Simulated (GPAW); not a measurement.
## Second-order optical response of SiC (Moissanite)

How strongly does SiC (Moissanite) double the frequency of light?

Program: GPAW 26.7.0. Level of theory: DFT, LDA, plane-wave PAW (GPAW data sets), scalar-relativistic, independent-particle second-harmonic generation. Results are calculated unless marked as measured.

This is a report of a sequence of runs, with most program output left out.

### 1. The structure

Symmetry: P6_3mc, No. 186, hexagonal system. The conventional cell has a = 3.076 Å, b = 3.076 Å, c = 5.048 Å, α = 90.00°, β = 90.00°, γ = 120.00°. Nearest to Si lie 4 C at 1.87 to 1.94 Å. C has 4 Si at 1.87 to 1.94 Å nearest. Farther neighbours are not listed.

Coordinates:

```cif
data_structure
_symmetry_space_group_name_H-M 'P6_3mc'
_symmetry_Int_Tables_number 186
_cell_length_a 3.0760
_cell_length_b 3.0760
_cell_length_c 5.0480
_cell_angle_alpha 90.000
_cell_angle_beta 90.000
_cell_angle_gamma 120.000
_cell_volume 41.36
loop_
_atom_site_label
_atom_site_type_symbol
_atom_site_symmetry_multiplicity
_atom_site_Wyckoff_symbol
_atom_site_fract_x
_atom_site_fract_y
_atom_site_fract_z
_atom_site_occupancy
Si1 Si 2 b 0.66667 0.33333 0.50000 1
C1 C 2 b 0.66667 0.33333 0.88500 1
```

### 2. Ground state

The self-consistent density comes first; it also tells whether there is a gap, which decides the occupations and the need for a Drude term.

This step: DFT, LDA, plane-wave PAW (GPAW data sets), scalar-relativistic, ground state (GPAW 26.7.0).

The input, gs.py:

```python
from ase import Atoms
from ase.dft.bandgap import bandgap
from gpaw import GPAW, PW, FermiDirac

atoms = Atoms(['Si', 'Si', 'C', 'C'],
              cell=[[3.075999999976, 0.000000000000, 0.000000000000],
                    [-1.537999999988, 2.663894142020, 0.000000000000],
                    [0.000000000000, 0.000000000000, 5.048000000000]],
              scaled_positions=[[0.666666666667, 0.333333333333, 0.500000000000],
                                [0.333333333333, 0.666666666667, 0.000000000000],
                                [0.666666666667, 0.333333333333, 0.885000000000],
                                [0.333333333333, 0.666666666667, 0.385000000000]],
              pbc=[True, True, True])
atoms.calc = GPAW(mode=PW(400), xc='LDA', kpts={'size': (9, 9, 5), 'gamma': True},
                  occupations=FermiDirac(0.05), maxiter=150, txt='gs.txt')
print('energy (eV)', atoms.get_potential_energy())
print('Fermi level (eV)', atoms.calc.get_fermi_level())
print('valence electrons', atoms.calc.get_number_of_electrons())
print('gap (eV)', bandgap(atoms.calc, output=None)[0])
print('direct gap (eV)', bandgap(atoms.calc, direct=True, output=None)[0])
atoms.calc.write('gs.gpw')
```

Started as:

```
OMP_NUM_THREADS=1 python gs.py
```

Elapsed: 9.1 s, on 1 thread of Arm Neoverse V1, shared host; peak memory 0.14 GiB.

This step gave:

- energy: -32.95 eV
- Fermi energy: 9.627 eV
- gap on the k-mesh: 2.195 eV
- direct gap on the mesh: 4.004 eV
- electrons: 16

There is a gap, 2.20 eV on this mesh (points off the mesh can give less).

### 3. Momentum matrix elements

Second-order sums need momentum matrix elements between all pairs of bands on a mesh that isn't folded by the point group.

This step: DFT, LDA, plane-wave PAW (GPAW data sets), scalar-relativistic, bands at fixed density, momentum matrix elements (GPAW 26.7.0).

The input, nlo.py:

```python
from ase.dft.bandgap import bandgap
from gpaw import GPAW, FermiDirac
from gpaw.nlopt.matrixel import make_nlodata

calc = GPAW('gs.gpw').fixed_density(kpts={'size': (10, 10, 6), 'gamma': False}, nbands=30, convergence={'bands': 24},
                                    occupations=FermiDirac(0.001), symmetry={'point_group': False, 'time_reversal': True}, txt='nlo.txt')
print('gap (eV)', bandgap(calc, output=None)[0])
print('direct gap (eV)', bandgap(calc, direct=True, output=None)[0])
print('top band over the Fermi level (eV)', min(calc.get_eigenvalues(kpt=k)[23] for k in range(len(calc.get_ibz_k_points()))) - calc.get_fermi_level())
calc.write('nlo.gpw', mode='all')
make_nlodata('nlo.gpw', ni=0, nf=24).write('mml.npz')
```

Started as:

```
OMP_NUM_THREADS=1 python nlo.py
```

The job ended after 1.8 min (1 thread; peak memory 0.33 GiB).

Numbers from this step:

* direct gap on the mesh: 4.086 eV

### 4. Second-harmonic generation

The second-order response, which needs sums over three bands.

This step: DFT, LDA, plane-wave PAW (GPAW data sets), scalar-relativistic, independent-particle second-harmonic generation (GPAW 26.7.0).

The input, shg.py:

```python
import numpy as np
from gpaw.mpi import world
from gpaw.nlopt.basic import NLOData
from gpaw.nlopt.shg import get_shg

nlodata = NLOData.load('mml.npz', comm=world)
w = np.linspace(0.05, 6, 121)
for pol in ['xxz', 'zxx', 'zzz']:
    x = get_shg(nlodata, freqs=w, eta=0.05, pol=pol, eshift=1.0, gauge='lg', out_name=f'shg_{pol}.npy')
    np.savetxt(f'shg_{pol}.txt', np.c_[w, x[1].real * 1e12, x[1].imag * 1e12], fmt='%.5g', header='eV, Re and Im chi(2) in pm/V')
```

Started as:

```
OMP_NUM_THREADS=1 python shg.py
```

The job ended after 71 s (1 thread; peak memory 0.1 GiB).

This step gave:

* largest chi(2) component at low energy: 11.10 pm/V
* largest chi(2) at a resonance: 213.4 pm/V

Sum at mesh points, not converged in k. Table of |χ(2)(−2ω;ω,ω)| by pump photon energy:

| pump photon energy (eV) | xxz (pm/V) | zxx (pm/V) | zzz (pm/V) |
| --- | --- | --- | --- |
| 0.25 | 9.10 | 11.2 | 7.43 |
| 0.50 | 9.32 | 11.4 | 7.58 |
| 0.75 | 9.70 | 11.8 | 7.83 |
| 1.00 | 10.3 | 12.4 | 8.21 |
| 1.25 | 11.1 | 13.3 | 8.75 |
| 1.50 | 12.2 | 14.5 | 9.50 |
| 1.75 | 13.8 | 16.2 | 10.6 |
| 2.00 | 16.1 | 18.6 | 12.1 |
| 2.25 | 19.6 | 22.1 | 14.5 |
| 2.50 | 25.5 | 28.0 | 19.1 |
| 2.75 | 37.5 | 40.8 | 34.5 |
| 3.00 | 54.7 | 48.5 | 31.7 |
| 3.25 | 109 | 119 | 24.1 |
| 3.50 | 96.8 | 108 | 9.50 |
| 3.75 | 109 | 188 | 95.2 |
| 4.00 | 97.8 | 146 | 136 |
| 4.25 | 41.7 | 134 | 138 |
| 4.50 | 91.5 | 162 | 115 |
| 4.75 | 80.5 | 166 | 95.8 |
| 5.00 | 66.7 | 86.7 | 90.1 |
| 5.25 | 44.1 | 91.6 | 67.5 |
| 5.50 | 26.2 | 58.3 | 57.9 |
| 5.75 | 36.8 | 63.3 | 34.0 |
| 6.00 | 41.2 | 62.8 | 33.8 |

### 5. Shift current

The shift current is the intrinsic part of the bulk photovoltaic effect.

This step: DFT, LDA, plane-wave PAW (GPAW data sets), scalar-relativistic, independent-particle shift current (GPAW 26.7.0).

The input, shift.py:

```python
import numpy as np
from ase.units import Ha
from gpaw.mpi import world
from gpaw.nlopt.basic import NLOData
from gpaw.nlopt.shift import get_shift

nlodata = NLOData.load('mml.npz', comm=world)
w = np.linspace(0.0, 8, 121)
for pol in ['xxz', 'zxx', 'zzz']:
    x = get_shift(nlodata, freqs=w, eta=0.2, pol=pol, eshift=1.0 / Ha, Etol=0.01, out_name=f'shift_{pol}.npy')
    np.savetxt(f'shift_{pol}.txt', np.c_[w, x[1].real * 1e6], fmt='%.5g', header='eV, sigma in uA/V^2')
```

Started as:

```
OMP_NUM_THREADS=1 python shift.py
```

Wall time 2.6 s (1 thread); peak memory 0.1 GiB.

This step gave:

```
largest shift conductivity in size : 57.06 uA/V²
```

Sum at mesh points, not converged in k. The shift-current conductivity by photon energy; values in uA/V²:

| photon energy (eV) | xxz | zxx | zzz |
| --- | --- | --- | --- |
| 0.0 | 0 | 0 | 0 |
| 0.5 | 0.00927 | 0.0153 | -0.00863 |
| 1.0 | 0.0189 | 0.0314 | -0.0177 |
| 1.5 | 0.0291 | 0.0496 | -0.0277 |
| 2.0 | 0.0406 | 0.0711 | -0.0395 |
| 2.5 | 0.0538 | 0.0980 | -0.0539 |
| 3.0 | 0.0696 | 0.134 | -0.0730 |
| 3.5 | 0.0896 | 0.185 | -0.100 |
| 4.0 | 0.117 | 0.263 | -0.144 |
| 4.5 | 0.161 | 0.394 | -0.229 |
| 5.0 | 0.266 | 0.639 | -0.455 |
| 5.5 | 1.03 | 1.14 | -1.77 |
| 6.0 | -0.332 | 1.92 | -4.75 |
| 6.5 | 1.61 | 33.5 | -4.45 |
| 7.0 | 4.20 | 5.42 | 1.06 |
| 7.5 | -2.98 | -7.63 | 4.86 |
| 8.0 | 0.848 | -2.74 | -0.208 |

### 6. What came out

```yaml
largest_chi_2_component_at_low_energy_second_harmonic_generation_zxx_scissors_1_ev: 11.1 pm/V
largest_shift_conductivity_in_size_shift_current_scissors_1_ev: 57.1 uA/V²
```

The largest component at low energy is 11.1 pm/V with a scissors shift of 1 eV; the highest resonance of the components run reaches 213 pm/V on the program's fine grid, a height that hangs on mesh and broadening. Heights and fine structure depend on the k-mesh and the broadening typed. These are independent-particle sums without local fields or excitons; the scissors shift is typed, and χ(2) falls as the gap grows. Second-order sums converge slowly in k, and this mesh is coarse, so single components can be off by a large factor.

[Machine, clock and banner lines and Python warnings are left out of the logs.]

[Logs are printed without paths, hosts, clocks, repeated set-up lines and the standing remarks that a program may print on its own settings, such as how far it seeks lower states.]

[Hosts, paths, dates, database ids (printed as entryN), source tags and the programs' standing remarks are cut or masked in the printed files.]
